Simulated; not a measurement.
# Cost against accuracy in the optics of TePb

Aim: to see which settings the spectrum of TePb depends on, and what each costs.

Calculated with an electronic-structure code; DFT, PBE, plane-wave PAW, default files, scalar-relativistic, independent-particle optical response without local fields.

## Step 1: Starting point

The structure is cubic, space group Fm-3m (No. 225). Conventional cell: a = 6.462 Å, b = 6.462 Å, c = 6.462 Å, α = 90.00°, β = 90.00°, γ = 90.00°. Nearest to Pb lie 6 Te at 3.23 Å. Nearest to Te lie 6 Pb at 3.23 Å. Farther neighbours and most contacts between anions are not listed.

## Step 2: Spectrum

The spectrum is a sum over vertical transitions between filled and empty bands at the fixed density, so many empty bands are needed.

Input file input.yaml:

```yaml
crystal:
  lattice:
    - [0.0, 3.231, 3.231]
    - [3.231, 0.0, 3.231]
    - [3.231, 3.231, 0.0]
  atoms:
    - { symbol: Pb, position: [0.0, 0.0, 0.0] }
    - { symbol: Te, position: [0.5, 0.5, 0.5] }
kpoints:
  mp_grid: { grid: [6, 6, 6] }
scf:
  occupations: { method: fixed }
hamiltonian:
  xc: pbe
  pseudopotentials: { kind: paw }
output:
  optics:
    e_range: [0, 20]
    de: 0.05
    sigma: 0.1
    nscf_kmesh: { grid: [8, 8, 8] }
    bands: { spectra_wanted_up_to: 20 }
```

On the command line:

```sh
> dft run input.yaml --threads 4 --pin off --max-ram 8192MiB --backend cpu --events-out ev --progress --plain --runs-dir out
```

Numbers of over 12 decimals in the logs are rounded to 6 here.

The log of the run:

```text
[...]
Crystal: 2 atoms, lattice volume = 67.459 Å³
Basis set: ecut = 420 eV, 1363 PW (Γ)
Bands: 19, of which v1, the nominal top of the filled ones, is band 15 counted from 1 (14 counted from 0)
[...]
Space group: Fm-3m (ITA 225), of the structure as read, at distance tolerance 4.1e-5 Å
k-points: 16 of 216
[...]
preconditioner: auto → none  [insulator: Δε(μ)=0.728 eV  Ē_g=14.736 eV  n_scr=14 (ndim 8)  ℏωp=20.2 eV  f_vac=0.014  ε∞_Penn≈2.9]
[...]
SCF 1 converged in 9 iterations: F = -18887.165171 eV  dr2 = 2.89e-13
[...]
SCF converged after 9 iterations
Free energy (F): -18887.165171 eV
[...]
Fermi energy:    8.705625 eV
[...]
(head of the table of spectra)
# eps_inf(xx yy zz) = 29.305299 29.305299 29.305299
# eps_inf_bands = all
# eps_inf_summed_bands(xx yy zz) = 29.236620 29.236620 29.236620
# eps_inf_completed(xx yy zz) = 29.305299 29.305299 29.305299
# k_sum = mesh_cells
# eps2_relative_error = 0.0011
# eps_inf_relative_error = 0.0037
# f_sum_n_eff(xx yy zz) = 24.407781 24.407781 24.407781 of n_electrons = 30.000000
# f_sum_n_eff_momentum_only(xx yy zz) = 12.679852 12.679852 12.679852
# n_bands = 49
# n_bands_set_by = photon_energy
# valid_up_to_ev = 28.785481
# evaluated_top_ev = 68.100000
# all_electron_strengths = true
# band_completion = completed
# lanczos_steps = 7
# wanted_up_to_ev = 20.000000
# change_inside_cells = 0.0007 (estimated)
```

It took 24 s on 4 threads of Arm Neoverse V2, shared host; peak memory 0.79 GiB; 93 s of CPU time.

Read-outs, printed or worked out from the files:

| Quantity | Value |
| --- | --- |
| electronic dielectric constant ε∞, mean over x, y and z (by symmetry where fewer were run) | 29.31 |
| absorption onset, first axis (α over 10⁴ cm⁻¹, or the direct gap if that lies higher) | 0.9640 eV |
| main peak of Im epsilon, first axis | 1.908 eV |
| centre of weight of the strongest loss peak in the window | 14.36 eV |
| photocurrent from vertical transitions in a film 500 nm thick on a perfect mirror (two passes), AM1.5G, no front reflection, all carriers collected | 51.02 mA/cm² |
| least direct gap on the mesh | 0.7302 eV |
| bands summed | 49 |
| spectra valid up to | 28.79 eV |
| program's estimate of the k-sum error in Im epsilon | 0.11 % |
| electrons in the f-sum | 24.41 |

The Im ε, any direction has structure finer than the step of the table below, so its rows give means over 0.5 eV, whole bins alone (the curve runs from 0 to 20 eV). Peaks (eV: height): 1.90: 99.1.

Table of Im ε, any direction by photon energy; means over each step:

| photon energy (eV) | Im ε, any direction |
| --- | --- |
| 0.5 | 0.0200 |
| 1.0 | 2.31 |
| 1.5 | 31.4 |
| 2.0 | 81.0 |
| 2.5 | 30.7 |
| 3.0 | 12.3 |
| 3.5 | 6.07 |
| 4.0 | 3.46 |
| 4.5 | 2.28 |
| 5.0 | 1.79 |
| 5.5 | 2.81 |
| 6.0 | 4.43 |
| 6.5 | 4.90 |
| 7.0 | 4.94 |
| 7.5 | 3.21 |
| 8.0 | 2.15 |
| 8.5 | 1.78 |
| 9.0 | 1.66 |
| 9.5 | 1.87 |
| 10.0 | 1.55 |
| 10.5 | 1.16 |
| 11.0 | 0.945 |
| 11.5 | 0.771 |
| 12.0 | 0.703 |
| 12.5 | 0.626 |
| 13.0 | 0.544 |
| 13.5 | 0.471 |
| 14.0 | 0.386 |
| 14.5 | 0.331 |
| 15.0 | 0.343 |
| 15.5 | 0.315 |
| 16.0 | 0.263 |
| 16.5 | 0.203 |
| 17.0 | 0.197 |
| 17.5 | 0.162 |
| 18.0 | 0.438 |
| 18.5 | 0.599 |
| 19.0 | 0.435 |
| 19.5 | 0.388 |

## Step 3: Spin-orbit coupling

Does spin-orbit coupling matter here? It needs spinor wave functions, so it costs several times more.

This step: DFT, PBE, plane-wave PAW, default files, with spin-orbit coupling, independent-particle optical response without local fields.

input.yaml: that of step 2 with these lines changed.

```diff
@@ -14,3 +14,6 @@
   xc: pbe
-  pseudopotentials: { kind: paw }
+  pseudopotentials: { kind: paw_fr }
+magnetization:
+  noncollinear: true
+  spin_orbit: true
 output:
```

The log of the run:

```text
[...]
Crystal: 2 atoms, lattice volume = 67.459 Å³
Basis set: ecut = 420 eV, 1363 PW (Γ)
Bands: 38, of which v1, the nominal top of the filled ones, is band 30 counted from 1 (29 counted from 0)
[...]
k-points: 16 of 216
[...]
SCF 1 converged in 10 iterations: F = -18928.416378 eV  dr2 = 1.90e-12
[...]
SCF converged after 10 iterations
Magnetization: |M| = 0.0000 μB,  M = (+0.0000, +0.0000, +0.0000) μB
[...]
Free energy (F): -18928.416378 eV
[...]
Fermi energy:    8.677069 eV
[...]
(head of the table of spectra)
# eps_inf(xx yy zz) = 63.110515 63.110515 63.110515
# eps_inf_bands = all
# eps_inf_summed_bands(xx yy zz) = 63.039673 63.039673 63.039673
# eps_inf_completed(xx yy zz) = 63.110515 63.110515 63.110515
# k_sum = mesh_cells
# eps2_relative_error = 0.0048
# eps_inf_relative_error = 0.0037
# f_sum_n_eff(xx yy zz) = 24.167704 24.167704 24.167704 of n_electrons = 30.000000
# f_sum_n_eff_momentum_only(xx yy zz) = 12.642248 12.642248 12.642248
# n_bands = 97
# n_bands_set_by = photon_energy
# valid_up_to_ev = 28.752767
# evaluated_top_ev = 69.100000
# all_electron_strengths = true
# band_completion = completed
# lanczos_steps = 7
# wanted_up_to_ev = 20.000000
# change_inside_cells = 0.0006 (estimated)
```

Run time: 4.7 min. Hardware: 4 threads; peak memory 1.7 GiB.

This step gave:

```
electronic dielectric constant ε∞, mean over x, y and z (by symmetry where fewer were run)                                                          : 63.11
absorption onset, first axis (α over 10⁴ cm⁻¹, or the direct gap if that lies higher)                                                               : 0.1371 eV
main peak of Im epsilon, first axis                                                                                                                 : 1.742 eV
centre of weight of the strongest loss peak in the window                                                                                           : 14.28 eV
photocurrent from vertical transitions in a film 500 nm thick on a perfect mirror (two passes), AM1.5G, no front reflection, all carriers collected : 68.94 mA/cm²
least direct gap on the mesh                                                                                                                        : 0.09197 eV
bands summed                                                                                                                                        : 97
spectra valid up to                                                                                                                                 : 28.75 eV
program's estimate of the k-sum error in Im epsilon                                                                                                 : 0.48 %
electrons in the f-sum                                                                                                                              : 24.17
```

The gap is nearly closed at this step, so fixed occupations are doubtful.

The Im ε has structure finer than the step of the table below, so its rows give means over 0.5 eV, whole bins alone (the curve runs from 0 to 20 eV). Peaks (eV: height): base run 1.90: 99.1; spin-orbit coupling 1.75: 73.8.

The runs together. Im ε against photon energy; means over each step:

```csv
photon energy (eV),base run,spin-orbit coupling
0.5,0.0200,19.6
1.0,2.31,36.4
1.5,31.4,54.1
2.0,81.0,46.7
2.5,30.7,17.7
3.0,12.3,12.1
3.5,6.07,7.06
4.0,3.46,4.31
4.5,2.28,2.87
5.0,1.79,2.15
5.5,2.81,3.07
6.0,4.43,4.08
6.5,4.90,4.76
7.0,4.94,5.21
7.5,3.21,3.22
8.0,2.15,2.35
8.5,1.78,1.87
9.0,1.66,1.68
9.5,1.87,1.83
10.0,1.55,1.43
10.5,1.16,1.17
11.0,0.945,0.996
11.5,0.771,0.839
12.0,0.703,0.761
12.5,0.626,0.656
13.0,0.544,0.604
13.5,0.471,0.484
14.0,0.386,0.394
14.5,0.331,0.349
15.0,0.343,0.348
15.5,0.315,0.306
16.0,0.263,0.288
16.5,0.203,0.317
17.0,0.197,0.362
17.5,0.162,0.356
18.0,0.438,0.325
18.5,0.599,0.342
19.0,0.435,0.460
19.5,0.388,0.543
```

ε∞ goes from 29.3 to 63.1, the least direct gap goes from 0.730 to 0.0920 eV, the onset goes from 0.964 to 0.137 eV and the main peak goes from 1.91 to 1.74 eV, at 12 times the base run's time.

## Step 4: Static response with local fields, r2SCAN

A static field by perturbation theory: the induced potential is included, and the Born charges come with it.

This step: DFT, r2SCAN, plane-wave PAW, default files, scalar-relativistic, static field response by perturbation theory with local fields.

input.yaml, the sections that differ from step 3:

```yaml
hamiltonian:
  xc: r2scan
  pseudopotentials: { kind: paw }
dielectric: {}
# crystal, kpoints, scf: as in step 3
# magnetization: removed
# output: removed
```

The log of the run:

```text
[...]
Crystal: 2 atoms, lattice volume = 67.459 Å³
Basis set: ecut = 500 eV, 1687 PW (Γ), exchange–correlation on 144×144×144 points (64 copies of the dense FFT grid, shifted against one another)
Bands: 19, of which v1, the nominal top of the filled ones, is band 15 counted from 1 (14 counted from 0)
[...]
k-points: 30 of 216 (irreducible under 8 space group operations, time reversal used)
[...]
SCF 1 converged in 8 iterations: F = -18916.676124 eV  dr2 = 9.50e-11
[...]
DFPT response loops at Γ: preconditioner auto → none (the input reference at scf.mixing.eps_inf says where Resta's filter doesn't serve); β = 0.50; Broyden in place of MSR1
[...]
Bands: 16, of which v1, the nominal top of the filled ones, is band 15 counted from 1 (14 counted from 0)
k-points: 110
[...]
SCF 1 converged in 4 iterations: F = -18916.671184 eV  dr2 = 2.03e-9
[...]
SCF converged after 8 iterations
Free energy (F): -18916.676124 eV
[...]
Fermi energy:    8.595178 eV
[...]
ε∞ (high-frequency dielectric tensor):
[...]
solved inside a basis spanned on kpoints, on 10×10×10 k-points transformed towards the longest dipole: ε∞ is read to err by 1.1e-1, Z* by 4.8e-2 e (field_mesh: kpoints solves on kpoints); Z* is corrected for what the basis lacks
```

It took 52 s on 4 threads; peak memory 1.4 GiB.

This step gave:

| Item | Value |
| --- | --- |
| electronic dielectric constant ε∞, mean over x, y and z (by symmetry where fewer were run) | 24.04 |

ε∞ with local fields:

```
24.04  0.00  0.00
 0.00 24.04  0.00
 0.00  0.00 24.04
```

Diagonal elements. Born, by row:

```csv
atom,Z*xx (e),Z*yy (e),Z*zz (e)
Pb1,5.8,5.8,5.8
Te2,-5.8,-5.8,-5.8
```

The ε∞ with local fields is isotropic, 24.04.

## Step 5: All-electron LAPW

An all-electron basis checks the pseudopotential approximation; it sums at mesh points, without interpolation.

This step: DFT, PBE, all-electron LAPW, scalar-relativistic, independent-particle optical response without local fields.

input.yaml, the sections that differ from step 4:

```yaml
hamiltonian:
  xc: pbe
  pseudopotentials: { kind: all_electron, lapw: {} }
output:
  optics:
    e_range: [0, 20]
    de: 0.05
    sigma: 0.1
    nscf_kmesh: { grid: [12, 12, 12] }
    bands: { spectra_wanted_up_to: 20 }
# crystal, kpoints, scf: as in step 4
# dielectric: removed
```

The log of the run:

```text
[...]
Crystal: 2 atoms, lattice volume = 67.459 Å³
Basis set: ecut = 209.057576 eV, 459 PW (Γ), exchange–correlation at level 2
Bands: 36, of which v1, the nominal top of the filled ones, is band 30 counted from 1 (29 counted from 0)
[...]
k-points: 16 of 216
[...]
SCF 1 converged in 10 iterations: F = -752951.757965 eV  dr2 = 2.75e-13
[...]
SCF converged after 10 iterations
Free energy (F): -752951.757965 eV
[...]
Fermi energy:    11.824060 eV
[...]
(head of the table of spectra)
# eps_inf(xx yy zz) = 29.300696 29.300696 29.300696
# eps_inf_bands = summed_not_served
# eps_inf_summed_bands(xx yy zz) = 29.300696 29.300696 29.300696
# eps_inf_relative_error = 0.0140
# f_sum_n_eff(xx yy zz) = 28.300401 28.300401 28.300401 of n_electrons = 60.000000
# n_bands = 71
# n_bands_set_by = photon_energy
# valid_up_to_ev = 32.908152
# evaluated_top_ev = 194.150000
```

Run time: 22 s. Hardware: 4 threads; peak memory 0.56 GiB.

This step gave:

```
electronic dielectric constant ε∞, mean over x, y and z (by symmetry where fewer were run) : 29.30
centre of weight of the strongest loss peak in the window                                  : 14.47 eV
least direct gap on the mesh                                                               : 0.7290 eV
bands summed                                                                               : 71
spectra valid up to                                                                        : 32.91 eV
electrons in the f-sum                                                                     : 28.30
```

The sum runs over mesh points 0.14 Å⁻¹ apart with no interpolation, so peaks are partly noise of the mesh and static values carry its error.

The Im ε has structure finer than the step of the table below, so its rows give means over 0.5 eV, whole bins alone (the curve runs from 0 to 20 eV). Peaks (eV: height): base run 1.90: 99.1; all-electron LAPW 1.95: 125.

The runs together. Table of Im ε by photon energy; means over each step:

| photon energy (eV) | base run | all-electron LAPW |
| --- | --- | --- |
| 0.5 | 0.0200 | 0.198 |
| 1.0 | 2.31 | 2.85 |
| 1.5 | 31.4 | 28.8 |
| 2.0 | 81.0 | 84.0 |
| 2.5 | 30.7 | 28.2 |
| 3.0 | 12.3 | 13.7 |
| 3.5 | 6.07 | 5.67 |
| 4.0 | 3.46 | 3.69 |
| 4.5 | 2.28 | 2.35 |
| 5.0 | 1.79 | 1.57 |
| 5.5 | 2.81 | 2.87 |
| 6.0 | 4.43 | 4.62 |
| 6.5 | 4.90 | 4.90 |
| 7.0 | 4.94 | 5.07 |
| 7.5 | 3.21 | 3.06 |
| 8.0 | 2.15 | 2.13 |
| 8.5 | 1.78 | 1.68 |
| 9.0 | 1.66 | 1.52 |
| 9.5 | 1.87 | 2.15 |
| 10.0 | 1.55 | 1.43 |
| 10.5 | 1.16 | 1.19 |
| 11.0 | 0.945 | 0.911 |
| 11.5 | 0.771 | 0.767 |
| 12.0 | 0.703 | 0.728 |
| 12.5 | 0.626 | 0.584 |
| 13.0 | 0.544 | 0.584 |
| 13.5 | 0.471 | 0.436 |
| 14.0 | 0.386 | 0.442 |
| 14.5 | 0.331 | 0.281 |
| 15.0 | 0.343 | 0.344 |
| 15.5 | 0.315 | 0.328 |
| 16.0 | 0.263 | 0.255 |
| 16.5 | 0.203 | 0.195 |
| 17.0 | 0.197 | 0.211 |
| 17.5 | 0.162 | 0.155 |
| 18.0 | 0.438 | 0.443 |
| 18.5 | 0.599 | 0.550 |
| 19.0 | 0.435 | 0.494 |
| 19.5 | 0.388 | 0.341 |

ε∞ stays at 29.3, the least direct gap hardly moves (0.7302 to 0.7290 eV) and the centre of weight of the strongest loss peak goes from 14.4 to 14.5 eV, at about the same cost. This run lacks the estimate for the higher bands; the summed bands alone gave 29.2 in the other. Part of this change is the error of a sum at mesh points without interpolation, not the method.

[end of part 1 of 2]

[Logs are printed without paths, hosts, clocks, repeated set-up lines and the standing remarks that a program may print on its own settings, such as how far it seeks lower states.]

[Hosts, paths, dates, database ids (printed as entryN), source tags and the programs' standing remarks are cut or masked in the printed files.]
